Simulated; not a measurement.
**What do other settings change for glassy 73SiO2-11CaO-11MgO-5SnO2 (mol %) (122 atoms)?**

Density of this cell: 2.74 g/cm³. The cell holds 122 atoms: 32 Si, 5 Ca, 5 Mg, 2 Sn and 78 O. Its edges and angles: a = 11.792 Å, b = 11.792 Å, c = 11.792 Å, α = 90.0°, β = 90.0°, γ = 90.0°. 122 atoms (32 Si, 5 Ca, 5 Mg, 2 Sn, 78 O) placed at random at 2.56 g/cm³, melted at 4000 K for 10 ps at fixed volume with the Morse and Coulomb pair potential with partial charges (Pedone, Malavasi, Menziani, Cormack and Segre, J. Phys. Chem. B 110, 11780 (2006)). Quenched from 4000 K to 300 K at 50 K/ps and fixed volume, held 10 ps at zero pressure.

Geometry: as in the input.

Reference run: Kohn-Sham DFT, PBE, PAW (set soft_2), plane waves, cutoff 420 eV, Γ point, fixed occupations.

```
r.m.s. force component                           : 1.259 eV/Å
pressure                                         : 5.295 GPa
gap (highest filled to lowest empty level) : 3.017 eV
SCF cycles                                       : 9
time                                             : 14 s on 8 threads of Intel Xeon Platinum 8488C (Sapphire Rapids), shared host
```

**Question.** The same geometry is run again with each of these changes. How far do the results move, and how long does each run take?
- functional PBEsol
- k-mesh 2×2×2
- support functions low
- support functions medium
- scf.occupations.method = "tetrahedron"

Each row is set against the plane-wave reference (Kohn-Sham DFT, PBE, PAW (set soft_2), plane waves; r.m.s. force component 1.26 eV/Å). Energies are set beside the reference only for runs with its functional, potentials and electron count. Times are for 8 threads of Intel Xeon Platinum 8488C (Sapphire Rapids), shared host. The reference's time includes ELF and grids, which some other runs skip.

| run | Δ force, r.m.s. (meV/Å) | share of r.m.s. force (%) | Δ energy (meV/atom) | Δ pressure (GPa) | Δ gap (eV) | cycles | time | host memory (GiB) |
| --- | --- | --- | --- | --- | --- | --- | --- | --- |
| reference | - | - | - | - | - | 9 | 14 s | 2.6 |
| functional PBEsol | 57.0 | 4.53 | - | -2.96 | 0.0068 | 10 | 11 s | 2.6 |
| k-mesh 2×2×2 | 1.62 | 0.129 | -0.521 | 0.01 | 5.0e-4 | 9 | 2.1 min | 12 |
| support functions low | 1.04 | 0.0824 | -5.04 | 0.0094 | -5.0e-4 | 13 | 77 s | 4.6 |
| support functions medium | 0.98 | 0.0778 | -5.04 | 0.008 | -4.0e-4 | 14 | 85 s | 4.6 |
| scf.occupations.method = "tetrahedron" | 0.004 | 3.0e-4 | 0 | 0 | 0 | 9 | 11 s | 2.6 |

The change to functional PBEsol moves the forces by 57 meV/Å r.m.s. (4.5 %). Among numerical settings the force difference runs from 0.004 meV/Å (scf.occupations.method = "tetrahedron") to 1.6 meV/Å (k-mesh 2×2×2). At 122 atoms the fastest of the runs at a preset level, support functions low, takes roughly 5.5 times the time of plane waves (whose run also made extra analyses, so the like-for-like ratio is larger), in 13 SCF cycles against 9. Differences between support functions and plane waves include what basis error the plane-wave run still has. 

[Logs are printed without paths, hosts, clocks, repeated set-up lines and the standing remarks that a program may print on its own settings, such as how far it seeks lower states.]

[Hosts, paths, dates, database ids (printed as entryN), source tags and the programs' standing remarks are cut or masked in the printed files.]
